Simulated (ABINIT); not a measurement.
### Aluminum (Fm-3m): electron-phonon coupling

The structure is cubic, space group Fm-3m (No. 225). The conventional cell has a = 4.039 Å, b = 4.039 Å, c = 4.039 Å, α = 90.00°, β = 90.00°, γ = 90.00°. Nearest to Al lie 12 Al at 2.86 Å.

```xyz
1
Lattice="0.0000 2.0194 2.0194 2.0194 0.0000 2.0194 2.0194 2.0194 0.0000" Properties=species:S:1:pos:R:3 pbc="T T T"
Al    0.0000    0.0000    0.0000
```

```yaml
method: DFT PBE, scalar-relativistic, plane waves, PseudoDojo norm-conserving pseudopotentials
program: ABINIT 10.8.3
settings_of_one_run: cutoff 16 Ha, 12×12×12 k-mesh, nonlocal form Legendre, Gaussian occupations, smearing width 0.01 Ha, tolvrs 1.00e-10, 4×4×4 q-mesh
notes: The program’s warnings: ASR/=0 not allowed with q/=0 => ASR reset to 0 locally 
. These are harmonic frequencies at zero temperature: anharmonic shifts and linewidths and thermal expansion are left out. In a metal the frequencies hang on the k mesh and the smearing, most of all near Kohn anomalies.
space_group_after_relaxation: Fm-3m
volume_per_atom: 16.5 Å³
q_mesh: 4×4×4
lowest_mode_on_the_q_mesh_acoustic_ones_at_the_zone_centre_apart: 111.0 cm⁻¹
zero_point_energy_per_atom: 38.8 meV
heat_capacity_at_300_k: 22.8 J/(mol atoms K)
vibrational_entropy_at_300_k: 27.3 J/(mol atoms K)
electron_phonon_coupling_constant: 0.386
logarithmic_mean_frequency_weighted_by_the_coupling: 319.4 K
density_of_states_at_the_fermi_level: 0.391 states/eV/cell
imaginary_modes_on_the_q_mesh: none
```

The electron-phonon coupling of Aluminum (Fm-3m) is weak, λ = 0.39 with ω_log = 319 K, which gives an estimated Tc of 0.44 K at μ* = 0.13; the meshes were not tested. Aluminum (Fm-3m) is dynamically stable on the 4×4×4 mesh; its spectrum reaches 332 cm⁻¹.

Measured cost of this study's runs, whether or not they are used above (ABINIT, PBE, Al, 1 atom), on shared hosts:

| run | k-mesh | cutoff | q-mesh | hardware | runs | wall time |
| --- | --- | --- | --- | --- | --- | --- |
| single point | 8×8×8 | 16 Ha | – | 2 MPI ranks of Intel Xeon 6975P-C (Granite Rapids) | 1 | 1.5 s |
| relax cell and atoms | 12×12×12 | 21 Ha | – | 2 MPI ranks of Intel Xeon 6975P-C (Granite Rapids) | 1 | 11 s |
| single point | 12×12×12 | 16 Ha | – | 2 MPI ranks of Intel Xeon 6975P-C (Granite Rapids) | 1 | 2.3 s |
| zone-centre linear response | 12×12×12 | 16 Ha | – | 2 MPI ranks of Intel Xeon 6975P-C (Granite Rapids) | 1 | 3.6 s |
| phonons by linear response | 12×12×12 | 16 Ha | 4×4×4 | 2 MPI ranks of Intel Xeon 6975P-C (Granite Rapids) | 1 | 3.1 min |
| phonon dispersion | 12×12×12 | 16 Ha | 4×4×4 | 1 thread of Intel Xeon 6975P-C (Granite Rapids) | 1 | 0.66 s |
| phonon density of states | 12×12×12 | 16 Ha | 4×4×4 | 1 thread of Intel Xeon 6975P-C (Granite Rapids) | 1 | 0.78 s |
| non-self-consistent bands | 36×36×36 | 16 Ha | – | 2 MPI ranks of Intel Xeon 6975P-C (Granite Rapids) | 1 | 17 s |
| electron-phonon coupling | 36×36×36 | 16 Ha | 4×4×4 | 2 MPI ranks of Intel Xeon 6975P-C (Granite Rapids) | 2 | 4.5 to 13 min each |

Each time is that of one step. Some steps read the files of earlier runs, which need not all be listed here.

[Host names and launcher messages were left out of these logs when they were recorded.]

[Logs are printed without paths, hosts, clocks, repeated set-up lines and the standing remarks that a program may print on its own settings, such as how far it seeks lower states.]

[Hosts, paths, dates, database ids (printed as entryN), source tags and the programs' standing remarks are cut or masked in the printed files.]
